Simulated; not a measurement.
## V_Be (site 2) (−1) in a 72-atom cell of BeH2 (Ibam)

Aim: the structure, spin and electronic states of V_Be (site 2) in BeH2 (Ibam) with charge −1. The model is a cell of 72 host atoms with 1 Be taken out.

Method: plane-wave PAW DFT, PBEsol; relaxation and single points of a defect supercell at fixed charge in a uniform background.

### 1. The starting structure

The cell holds 71 atoms: 23 Be and 48 H. Cell: a = 11.555 Å, b = 8.530 Å, c = 9.625 Å, α = 78.8°, β = 46.4°, γ = 54.8°. It derives from BeH2 (space group Ibam). Nearest the centre at fractional (0.125, 0.625, 0.875): H27 at 1.44 Å, H32 at 1.44 Å, H64 at 1.44 Å, H36 at 1.44 Å, Be19 at 2.44 Å, Be9 at 2.44 Å, Be12 at 2.44 Å, Be20 at 2.44 Å. The cell carries charge −1.

The host's dielectric constants go in as inputs: (3.63, 3.74, 3.59) for the electrons alone, (4.37, 5.16, 5.26) with the ions, from a response run on this crystal (DFPT, PBEsol) at that run's own cell.

The cell's shortest repeat is 8.0 Å.

Spin is on, and the cell's moment is fixed at 1 μB.

### 2. Relaxing the atoms, PBEsol

Random displacements of about 0.05 Å break the site symmetry at the start, so that the relaxation can reach a distorted minimum if there is one. Forces are taken at one point at (¼, ¼, ¼). The cell holds 1 electron more than the neutral one, with a uniform background that keeps it neutral on the whole. The electron count is odd, so at least one spin is unpaired; this run locks the moment at 1 μB.

qm1_M1.relax/input.yaml reads:

```yaml
crystal:
  lattice:
    - [0.0, 8.75735955, 7.53777216]
    - [3.99332615, 0.0, 7.53777216]
    - [3.99332615, 8.75735955, 0.0]
  atoms:
    - { symbol: Be, position: [0.125, 0.625, 0.375] }
    - { symbol: Be, position: [0.375, 0.875, 0.625] }
    - { symbol: Be, position: [0.625, 0.125, 0.875] }
    - { symbol: Be, position: [0.875, 0.375, 0.125] }
    - { symbol: Be, position: [0.375, 0.875, 0.125] }
    - { symbol: Be, position: [0.625, 0.125, 0.375] }
    - { symbol: Be, position: [0.875, 0.375, 0.625] }
    - { symbol: Be, position: [0.02468412, 0.47531588, 0.64340939] }
    - { symbol: Be, position: [0.27468412, 0.72531588, 0.89340939] }
    - { symbol: Be, position: [0.52468412, 0.97531588, 0.14340939] }
    - { symbol: Be, position: [0.77468412, 0.22531588, 0.39340939] }
    - { symbol: Be, position: [0.14340939, 0.35659061, 0.02468412] }
    - { symbol: Be, position: [0.39340939, 0.60659061, 0.27468412] }
    - { symbol: Be, position: [0.64340939, 0.85659061, 0.52468412] }
    - { symbol: Be, position: [0.89340939, 0.10659061, 0.77468412] }
    - { symbol: Be, position: [0.10659061, 0.89340939, 0.22531588] }
    - { symbol: Be, position: [0.35659061, 0.14340939, 0.47531588] }
    - { symbol: Be, position: [0.60659061, 0.39340939, 0.72531588] }
    - { symbol: Be, position: [0.85659061, 0.64340939, 0.97531588] }
    - { symbol: Be, position: [0.22531588, 0.77468412, 0.60659061] }
    - { symbol: Be, position: [0.47531588, 0.02468412, 0.85659061] }
    - { symbol: Be, position: [0.72531588, 0.27468412, 0.10659061] }
    - { symbol: Be, position: [0.97531588, 0.52468412, 0.35659061] }
    - { symbol: H, position: [0.16190418, 0.99209117, 0.24854513] }
    - { symbol: H, position: [0.41190418, 0.24209117, 0.49854513] }
    - { symbol: H, position: [0.66190418, 0.49209117, 0.74854513] }
    - { symbol: H, position: [0.91190418, 0.74209117, 0.99854513] }
    - { symbol: H, position: [0.00790883, 0.83809582, 0.40254049] }
    - { symbol: H, position: [0.25790883, 0.08809582, 0.65254049] }
    - { symbol: H, position: [0.50790883, 0.33809582, 0.90254049] }
    - { symbol: H, position: [0.75790883, 0.58809582, 0.15254049] }
    - { symbol: H, position: [0.24854513, 0.59745951, 0.66190418] }
    - { symbol: H, position: [0.49854513, 0.84745951, 0.91190418] }
    - { symbol: H, position: [0.74854513, 0.09745951, 0.16190418] }
    - { symbol: H, position: [0.99854513, 0.34745951, 0.41190418] }
    - { symbol: H, position: [0.09745951, 0.74854513, 0.99209117] }
    - { symbol: H, position: [0.34745951, 0.99854513, 0.24209117] }
    - { symbol: H, position: [0.59745951, 0.24854513, 0.49209117] }
    - { symbol: H, position: [0.84745951, 0.49854513, 0.74209117] }
    - { symbol: H, position: [0.21958051, 0.78041949, 0.46069034] }
    - { symbol: H, position: [0.46958051, 0.03041949, 0.71069034] }
    - { symbol: H, position: [0.71958051, 0.28041949, 0.96069034] }
    - { symbol: H, position: [0.96958051, 0.53041949, 0.21069034] }
    - { symbol: H, position: [0.21069034, 0.28930966, 0.46958051] }
    - { symbol: H, position: [0.46069034, 0.53930966, 0.71958051] }
    - { symbol: H, position: [0.71069034, 0.78930966, 0.96958051] }
    - { symbol: H, position: [0.96069034, 0.03930966, 0.21958051] }
    - { symbol: H, position: [0.03041949, 0.46958051, 0.78930966] }
    - { symbol: H, position: [0.28041949, 0.71958051, 0.03930966] }
    - { symbol: H, position: [0.53041949, 0.96958051, 0.28930966] }
    - { symbol: H, position: [0.78041949, 0.21958051, 0.53930966] }
    - { symbol: H, position: [0.03930966, 0.96069034, 0.78041949] }
    - { symbol: H, position: [0.28930966, 0.21069034, 0.03041949] }
    - { symbol: H, position: [0.53930966, 0.46069034, 0.28041949] }
    - { symbol: H, position: [0.78930966, 0.71069034, 0.53041949] }
    - { symbol: H, position: [0.15254049, 0.50145487, 0.25790883] }
    - { symbol: H, position: [0.40254049, 0.75145487, 0.50790883] }
    - { symbol: H, position: [0.65254049, 0.00145487, 0.75790883] }
    - { symbol: H, position: [0.90254049, 0.25145487, 0.00790883] }
    - { symbol: H, position: [0.00145487, 0.65254049, 0.58809582] }
    - { symbol: H, position: [0.25145487, 0.90254049, 0.83809582] }
    - { symbol: H, position: [0.50145487, 0.15254049, 0.08809582] }
    - { symbol: H, position: [0.75145487, 0.40254049, 0.33809582] }
    - { symbol: H, position: [0.24209117, 0.41190418, 0.84745951] }
    - { symbol: H, position: [0.49209117, 0.66190418, 0.09745951] }
    - { symbol: H, position: [0.74209117, 0.91190418, 0.34745951] }
    - { symbol: H, position: [0.99209117, 0.16190418, 0.59745951] }
    - { symbol: H, position: [0.08809582, 0.25790883, 0.00145487] }
    - { symbol: H, position: [0.33809582, 0.50790883, 0.25145487] }
    - { symbol: H, position: [0.58809582, 0.75790883, 0.50145487] }
    - { symbol: H, position: [0.83809582, 0.00790883, 0.75145487] }
  host:
    repeats: [1, 1, 1]
    atoms:
      - { symbol: Be, position: [0.125, 0.625, 0.375] }
      - { symbol: Be, position: [0.375, 0.875, 0.625] }
      # ... 70 more atoms of the perfect host
total_charge: -1
basis:
  ecutwfc: 420
  xc_grid: 2
hamiltonian:
  xc: pbesol
kpoints:
  mp_grid: { grid: [1, 1, 1], shift: [0.25, 0.25, 0.25] }
magnetization:
  spin_polarized: true
  initial_magnetization: 1
  spin_locking: { lock_magnetization: hard }
scf:
  occupations: { method: fixed }
  max_iter: 100
output:
  forces: true
  charged_corrections:
    epsilon: [3.63, 3.74, 3.59]
    static_epsilon: [4.37, 5.16, 5.26]
    defect_position: [0.125, 0.625, 0.875]
relax:
  f_tol: 0.02
  max_steps: 80
  random_displacement: { amplitude: 0.05, seed: 6062 }
checkpoint:
  write: "../qm1_M1.relax.run"
  compress: false
  write_wavefunctions: true
  write_every: 100000
```

On the command line:

```sh
> dft run input.yaml --threads 4 --pin off --max-ram 7536MiB --backend cpu --events-out ev --progress --plain --runs-dir out
```

Numbers of over 12 decimals in the logs are rounded to 6 here.

The program printed:

```text
[... repeated set-up lines and file paths are left out, and long positions are rounded to six places ...]
Engine: dft, aarch64-unknown-linux-gnu
Pseudopotentials: kind: paw
Pseudopotential: Be, paw, valence charge 2, recommended cutoff 420 eV (normal), Be.paw
Pseudopotential: H, paw, valence charge 1, recommended cutoff 420 eV (normal), H.paw
Functional definition: PBEsol
  exchange = pbesol_x
  correlation = pbesol_c
Crystal: 71 atoms, lattice volume = 527.207 Å³
Basis set: ecut = 420 eV, 10305 PW (Γ), exchange–correlation on 160×120×144 points (8 copies of the dense FFT grid, shifted against one another)
Bands: 119, of which v1, the nominal top of the filled ones, is band 48 counted from 1 (47 counted from 0)
Symmetry: 1 space group operations
k-points: 1
Non-local potential: Be, projectors of the file, l = 0: 2, l = 1: 2, l = 2: 1
Non-local potential: H, projectors of the file, l = 0: 2, l = 1: 1
PAW form: soft (Blöchl's): semilocal exchange-correlation on the pseudo side does not see the compensation charge
PAW frozen core: Be, regenerated for the run's functional, and the local potential with it (the file was generated under x = pbe(κ = 0.804, μ = 0.219515), c = pbe(β = 0.066725))
PAW one-centre angular grid: Be, 110 points (default); XC on 64 Gauss nodes
PAW one-centre angular grid: H, 110 points (default); XC on 64 Gauss nodes
Initial density: superposition of atomic densities (chi_scale 0.1, normalization cell, long waves kept (reshape's long-wave potential 0.04 eV rms))
Starting moments: Σ|m| = 1 μB on 71 of 71 sites
Initial wavefunctions: pseudopotential atomic-orbital guess
Functional: x = pbesol(κ = 0.804, μ = 0.123457), c = pbesol(β = 0.046)
SCF iter   1: F=—  HF=-2835.051591 eV  |F-HF|=—  |Δ(HF+E_count)|=         —  Δρ=4.20e-2 (↑4.18e-2 ↓4.20e-2)  dr2=3.18e1  dr2_m=1.65e-1  M=1.000 μB ∫|m|=1.018 μB  β_m=0.30  ethr=3.10e-3  ⟨swp⟩=6.0  Hψ=868  notcnv=0  defer=136
preconditioner: auto → Resta (q_TF=auto, 2.050 Å⁻¹)  ε∞=2.6  [insulator: Δε(μ)=0.056 eV  Ē_g=12.434 eV  n_scr=78 (ndim 8)  ℏωp=15.8 eV  f_vac=0.000  ε∞_Penn≈2.6]
spin=Collinear: Resta preconditioning applied to the charge; magnetization (m = ρ↑ − ρ↓) channel mixes plain (no charge-response kernel on spin).
SCF iter   2: F=—  HF=-2829.774071 eV  |F-HF|=—  |Δ(HF+E_count)|=    5.28e0  Δρ=3.09e-2 (↑2.91e-2 ↓3.09e-2)  dr2=1.73e1  dr2_m=2.02e-1  M=1.000 μB ∫|m|=1.026 μB  β_m=0.60  ethr=3.10e-3  ⟨swp⟩=3.0  Hψ=347  notcnv=0  defer=136
SCF iter   3: F=—  HF=-2826.264984 eV  |F-HF|=—  |Δ(HF+E_count)|=    3.51e0  Δρ=2.13e-2 (↑8.59e-3 ↓2.13e-2)  dr2=7.39e0  dr2_m=3.53e-1  M=1.000 μB ∫|m|=1.078 μB  β_m=0.55  ethr=3.10e-3  ⟨swp⟩=3.0  Hψ=220  notcnv=0  defer=134
SCF iter   4: F=—  HF=-2825.160140 eV  |F-HF|=—  |Δ(HF+E_count)|=    1.10e0  Δρ=1.68e-2 (↑2.42e-3 ↓1.68e-2)  dr2=3.81e0  dr2_m=2.92e-1  M=1.000 μB ∫|m|=1.084 μB  β_m=0.55  ethr=3.10e-3  ⟨swp⟩=2.0  Hψ=256  notcnv=0  defer=134
SCF iter   5: F=—  HF=-2824.831472 eV  |F-HF|=—  |Δ(HF+E_count)|=   3.29e-1  Δρ=1.45e-2 (↑1.54e-3 ↓1.45e-2)  dr2=2.71e0  dr2_m=2.36e-1  M=1.000 μB ∫|m|=1.071 μB  β_m=0.50  ethr=3.10e-3  ⟨swp⟩=1.5  Hψ=181  notcnv=0  defer=132
SCF iter   6: F=—  HF=-2824.500577 eV  |F-HF|=—  |Δ(HF+E_count)|=   3.31e-1  Δρ=1.26e-2 (↑1.18e-3 ↓1.26e-2)  dr2=2.07e0  dr2_m=1.84e-1  M=1.000 μB ∫|m|=1.044 μB  β_m=0.57  ethr=2.85e-3  ⟨swp⟩=2.0  Hψ=188  notcnv=0  defer=136
SCF iter   7: F=—  HF=-2824.498481 eV  |F-HF|=—  |Δ(HF+E_count)|=   2.10e-3  Δρ=1.24e-2 (↑9.81e-4 ↓1.24e-2)  dr2=1.99e0  dr2_m=1.78e-1  M=1.000 μB ∫|m|=1.043 μB  β_m=0.79  ethr=2.18e-3  ⟨swp⟩=1.5  Hψ=181  notcnv=0  defer=135
SCF iter   8: F=—  HF=-2824.463567 eV  |F-HF|=—  |Δ(HF+E_count)|=   3.49e-2  Δρ=1.18e-2 (↑2.43e-4 ↓1.18e-2)  dr2=1.78e0  dr2_m=1.69e-1  M=1.000 μB ∫|m|=1.047 μB  β_m=0.78  ethr=2.10e-3  ⟨swp⟩=1.0  Hψ=106  notcnv=0  defer=132
SCF iter   9: F=—  HF=-2824.459877 eV  |F-HF|=—  |Δ(HF+E_count)|=   3.69e-3  Δρ=1.19e-2 (↑1.48e-4 ↓1.19e-2)  dr2=1.80e0  dr2_m=1.72e-1  M=1.000 μB ∫|m|=1.046 μB  β_m=0.65  ethr=1.87e-3  ⟨swp⟩=1.0  Hψ=106  notcnv=0  defer=132
SCF iter  10: F=—  HF=-2824.480141 eV  |F-HF|=—  |Δ(HF+E_count)|=   2.03e-2  Δρ=1.11e-2 (↑3.21e-4 ↓1.11e-2)  dr2=1.58e0  dr2_m=1.47e-1  M=1.000 μB ∫|m|=1.058 μB  β_m=0.34  ethr=1.87e-3  ⟨swp⟩=1.0  Hψ=106  notcnv=0  defer=132
SCF iter  11: F=—  HF=-2824.423249 eV  |F-HF|=—  |Δ(HF+E_count)|=   5.69e-2  Δρ=6.16e-3 (↑8.08e-4 ↓6.16e-3)  dr2=5.34e-1  dr2_m=4.55e-2  M=1.000 μB ∫|m|=1.047 μB  β_m=0.51  ethr=1.66e-3  ⟨swp⟩=1.0  Hψ=106  notcnv=0  defer=132
SCF iter  12: F=—  HF=-2824.440834 eV  |F-HF|=—  |Δ(HF+E_count)|=   1.76e-2  Δρ=7.98e-3 (↑2.22e-4 ↓7.98e-3)  dr2=8.20e-1  dr2_m=7.65e-2  M=1.000 μB ∫|m|=1.056 μB  β_m=0.44  ethr=5.62e-4  ⟨swp⟩=1.5  Hψ=255  notcnv=0  defer=132
SCF iter  13: F=—  HF=-2824.431022 eV  |F-HF|=—  |Δ(HF+E_count)|=   9.81e-3  Δρ=1.10e-2 (↑8.35e-5 ↓1.10e-2)  dr2=1.52e0  dr2_m=1.47e-1  M=1.000 μB ∫|m|=1.046 μB  β_m=0.30  ethr=5.62e-4  ⟨swp⟩=1.0  Hψ=106  notcnv=0  defer=132
SCF iter  14: F=—  HF=-2824.415994 eV  |F-HF|=—  |Δ(HF+E_count)|=   1.50e-2  Δρ=7.73e-3 (↑9.40e-5 ↓7.73e-3)  dr2=7.58e-1  dr2_m=7.27e-2  M=1.000 μB ∫|m|=1.044 μB  β_m=0.65  ethr=5.62e-4  ⟨swp⟩=1.0  Hψ=106  notcnv=0  defer=132
[...]
relax step  21: F+E_penalty+E_count = -2826.39086267 eV  Δ(F+E_penalty+E_count) = -6.004e-3 eV  max|allowed force component| = 1.275e-1 eV/Å  Δτ_max = 0.1996 Å  (7 SCF iters, dr2 threshold 9.77e-7 eV, accepted)
relax step  22: F+E_penalty+E_count = -2826.37009343 eV  Δ(F+E_penalty+E_count) = +2.077e-2 eV  max|allowed force component| = 2.254e-1 eV/Å  Δτ_max = 0.1368 Å  (6 SCF iters, dr2 threshold 2.33e-6 eV, rejected (line search))
relax step  23: F+E_penalty+E_count = -2826.39670807 eV  Δ(F+E_penalty+E_count) = -5.845e-3 eV  max|allowed force component| = 7.906e-2 eV/Å  Δτ_max = 0.0636 Å  (7 SCF iters, accepted)
relax step  24: F+E_penalty+E_count = -2826.39355588 eV  Δ(F+E_penalty+E_count) = +3.152e-3 eV  max|allowed force component| = 1.887e-1 eV/Å  Δτ_max = 0.0822 Å  (5 SCF iters, dr2 threshold 2.40e-6 eV, rejected (line search))
[...]
relax step  25: F+E_penalty+E_count = -2826.39875064 eV  Δ(F+E_penalty+E_count) = -2.043e-3 eV  max|allowed force component| = 1.239e-2 eV/Å  Δτ_max = 0.0348 Å  (6 SCF iters, accepted)
NSCF: frozen V_eff on 1 k-points
the band table was solved once a step of the walk had ended and its energy, with any forces and stress, was formed, with the checks that follow a solve (1514 applications of the Hamiltonian). They found nothing against the state; [...]
SCF converged after 6 iterations
Stability checked in part: among states of this total moment the steps that led to this state did not find it unstable. No probe was made; neither looks for a lower state of another moment (fixed_total_moment; see scf.lower_state_search)
Magnetization: 1.0000 μB (48.0000 up, 47.0000 down)
Absolute magnetization: 1.0674 μB (∫|ρ↑−ρ↓|, with the PAW one-centre terms)
Spin contamination: 0.0024 ħ² per cell (⟨S²⟩ above its minimum at these occupations)
Per-site moments (μB) at R_I (Å): [(3.777801823443548e-5, 0.590039), (-0.000348268, 0.590510), (0.000496672, 0.590396), [... 68 left out ...]
Free energy (F): -2826.398751 eV
Harris-Foulkes:  -2826.398751 eV  (|F-HF|=2.49e-9)
Internal energy: -2826.398751 eV  (E = F + TS)
E sigma→0 (E₀):  -2826.398751 eV
Fermi energy:    2.124785 (↑ 2.124785, ↓ -0.137277) eV
--- Per-component energies (eV) ---
  E_band       = -342.089790
  E_kinetic    = 1123.683058
  E_local      = -1047.841507  (includes V_loc(G=0)·N_el)
  E_nonlocal   = 181.377294
  E_hartree    = 244.037704
  E_xc         = -870.385323
  E_vxc        = -1024.248258  (∫ρ·V_xc dr)
  E_paw        = -1341.309857  (= ΣΔE_a)
  E_vpaw       = -63.074528  (= ΣTr[D̂ρ^β])
  E_aug_tail   = -0.061255  (compensation charges beyond the density's cutoff)
  E_ewald      = -1116.118086
  E_core_change = 0.219221  (= ΣΔE_core)
  E_smearing   = -0.000000  (= −TS)
  E_closure    = 0.000000  (closes the sum)
  E_deformation_potential = -8.827923  (in the stress; not in F)
  Σ components = -2826.398751   (vs F -2826.398751, Δ=0.00e0)
--- Forces (eV/Å), atoms counted from 1 ---
  atom   1  Be    -0.00063153     0.00151390    -0.00006822
  atom   2  Be    -0.00051056    -0.00130223     0.00010089
  [... 6 atoms left out ...]
  atom   9  Be    -0.00174383    -0.00010848    -0.00825822
  [... 2 atoms left out ...]
  atom  12  Be    -0.00158980     0.00062509     0.00398689
  [... 6 atoms left out ...]
  atom  19  Be     0.00006221     0.00007239     0.00163431
  atom  20  Be     0.00042572     0.00056625    -0.00072254
  [... 6 atoms left out ...]
  atom  27  H     -0.00027499    -0.00042007     0.00124661
  [... 4 atoms left out ...]
  atom  32  H     -0.00174583    -0.00249412    -0.00065476
  [... 3 atoms left out ...]
  atom  36  H      0.00612704    -0.00017287     0.01238624
  [... 6 atoms left out ...]
  atom  43  H      0.00104563     0.00034864     0.00007712
  [... 1 atom left out ...]
  atom  45  H     -0.00030004     0.00114073     0.00028723
  [... 18 atoms left out ...]
  atom  64  H     -0.00545124    -0.00097407    -0.00818870
  [... 7 atoms left out ...]
  max |Σ_I F_I| component: 2.12e-5 eV/Å
--- Charged-cell corrections in eV (Makov–Payne, q = -1.000 e, ε = [4.370, 5.160, 5.260]) ---
  F (periodic)     = -2826.398751  (uncorrected; the corrections below are reported, never added to it)
  E_corr1          = +0.519439  (monopole, q²α_M/2ε̄L, of the cell on which ε is isotropic)
  F Makov-Payne    = -2825.879312  (F + E_corr1; no measured alignment; for a localised charge, not one spread in a band: unchecked)
  no potential alignment in this run, which stands beside a crystal: run the host's input off dft write-host-input, and read the two finished runs by dft place-levels (neither reads a slab, a wire or a sheet, whose cell leaves a vacuum)
--- Band table (eV) ---
  k-point 0 ↑: bands = ["-8.2029", "-7.1675", "-6.9880", "-6.8181", [... 111 left out ...] "12.2344", "12.2975", "12.4818", "12.6184"]
  k-point 0 ↓: bands = ["-8.1637", "-7.1232", "-6.9569", "-6.7763", [... 111 left out ...] "12.2755", "12.3651", "12.5428", "12.6608"]
--- Relaxed structure (25 steps of the walk, 22 accepted, 0 SCFs on fresh bases) ---
  F+E_penalty+E_count = -2826.39875064 eV   max|allowed force component| = 1.239e-2 eV/Å
  atoms:
    - { symbol: Be, position: [0.119952, 0.627836, 0.370774] }
    - { symbol: Be, position: [0.372578, 0.895657, 0.608697] }
    [... 6 atoms left out ...]
    - { symbol: Be, position: [0.300696, 0.692530, 0.821720] }
    [... 2 atoms left out ...]
    - { symbol: Be, position: [0.133285, 0.349891, 0.042288] }
    [... 6 atoms left out ...]
    - { symbol: Be, position: [0.851211, 0.658047, 0.982455] }
    - { symbol: Be, position: [0.229322, 0.785887, 0.615881] }
    [... 6 atoms left out ...]
    - { symbol: H, position: [0.909248, 0.735077, 1.016574] }
    [... 4 atoms left out ...]
    - { symbol: H, position: [0.273448, 0.639927, 0.705912] }
    [... 3 atoms left out ...]
    - { symbol: H, position: [0.224757, 0.552878, 0.925644] }
    [... 6 atoms left out ...]
    - { symbol: H, position: [0.952241, 0.518653, 0.231643] }
    [... 1 atom left out ...]
    - { symbol: H, position: [0.518914, 0.545639, 0.664281] }
    [... 18 atoms left out ...]
    - { symbol: H, position: [0.245180, 0.432042, 0.899477] }
    [... 7 atoms left out ...]
```

Run time: 2.2 min. Hardware: 4 threads of Arm Neoverse V1, shared host; peak memory 1.1 GiB.

The steps of the relaxation (22 of 25):

```
step  energy less that of the first step (eV)  largest force component (eV/Å)
   1                                   0.0000                          0.8983
   2                                  -0.7597                          0.4684
   3                                  -0.9548                          0.1994
   4                                  -1.0187                          0.2651
   6                                  -1.4680                          0.6383
   7                                  -1.6271                          0.6683
   8                                  -1.6856                          0.4540
   9                                  -1.7329                          0.0685
  10                                  -1.7378                          0.0878
  11                                  -1.7485                          0.0628
  12                                  -1.7486                          0.2072
  14                                  -1.7871                          0.1186
  15                                  -1.8173                          0.2531
  16                                  -1.8733                          0.3665
  17                                  -1.8632                          0.7943
  18                                  -1.9242                          0.1859
  19                                  -1.9463                          0.2181
  20                                  -1.9692                          0.0826
  22                                  -1.9544                          0.2254
  23                                  -1.9810                          0.0791
  24                                  -1.9779                          0.1887
  25                                  -1.9831                          0.0124
```

Relaxation steps 17, 22, 24 were tried and not accepted.

The atoms that moved most (Å, from the sites as typed, ahead of the random displacement, the mean shift of all atoms taken out):

```
atom      dx      dy      dz  length
 H36  -1.047   0.536  -0.522   1.287
 H32   0.345   0.607   0.501   0.859
 H64   0.288   0.486   0.168   0.589
 Be9  -0.417  -0.397  -0.058   0.579
 H57   0.187  -0.444   0.318   0.577
 H45  -0.196   0.029   0.480   0.519
 H53   0.022   0.039  -0.398   0.401
 H40  -0.006   0.211  -0.319   0.382
```

The largest force component ends at 0.0124 eV/Å, within the tolerance of 0.02 eV/Å. The energy fell by 1.98 eV, counted from the randomly displaced start.

Neighbours of the ideal centre at the end:

```
atom  distance (Å)
 H36         1.336
 H32         1.389
 H27         1.437
 H64         1.536
 Be9         2.125
Be19         2.394
Be20         2.447
 H48         2.478
```

(Part 1 of 2 ends here.)

[Logs are printed without paths, hosts, clocks, repeated set-up lines and the standing remarks that a program may print on its own settings, such as how far it seeks lower states.]

[Hosts, paths, dates, database ids (printed as entryN), source tags and the programs' standing remarks are cut or masked in the printed files.]

[A defect's name tells the site on which it was built; relaxed atoms can leave that site.]

[For some hosts the program warned that the k-mesh of the response run may be too coarse for force constants and the static dielectric constant; such warnings are not shown here.]
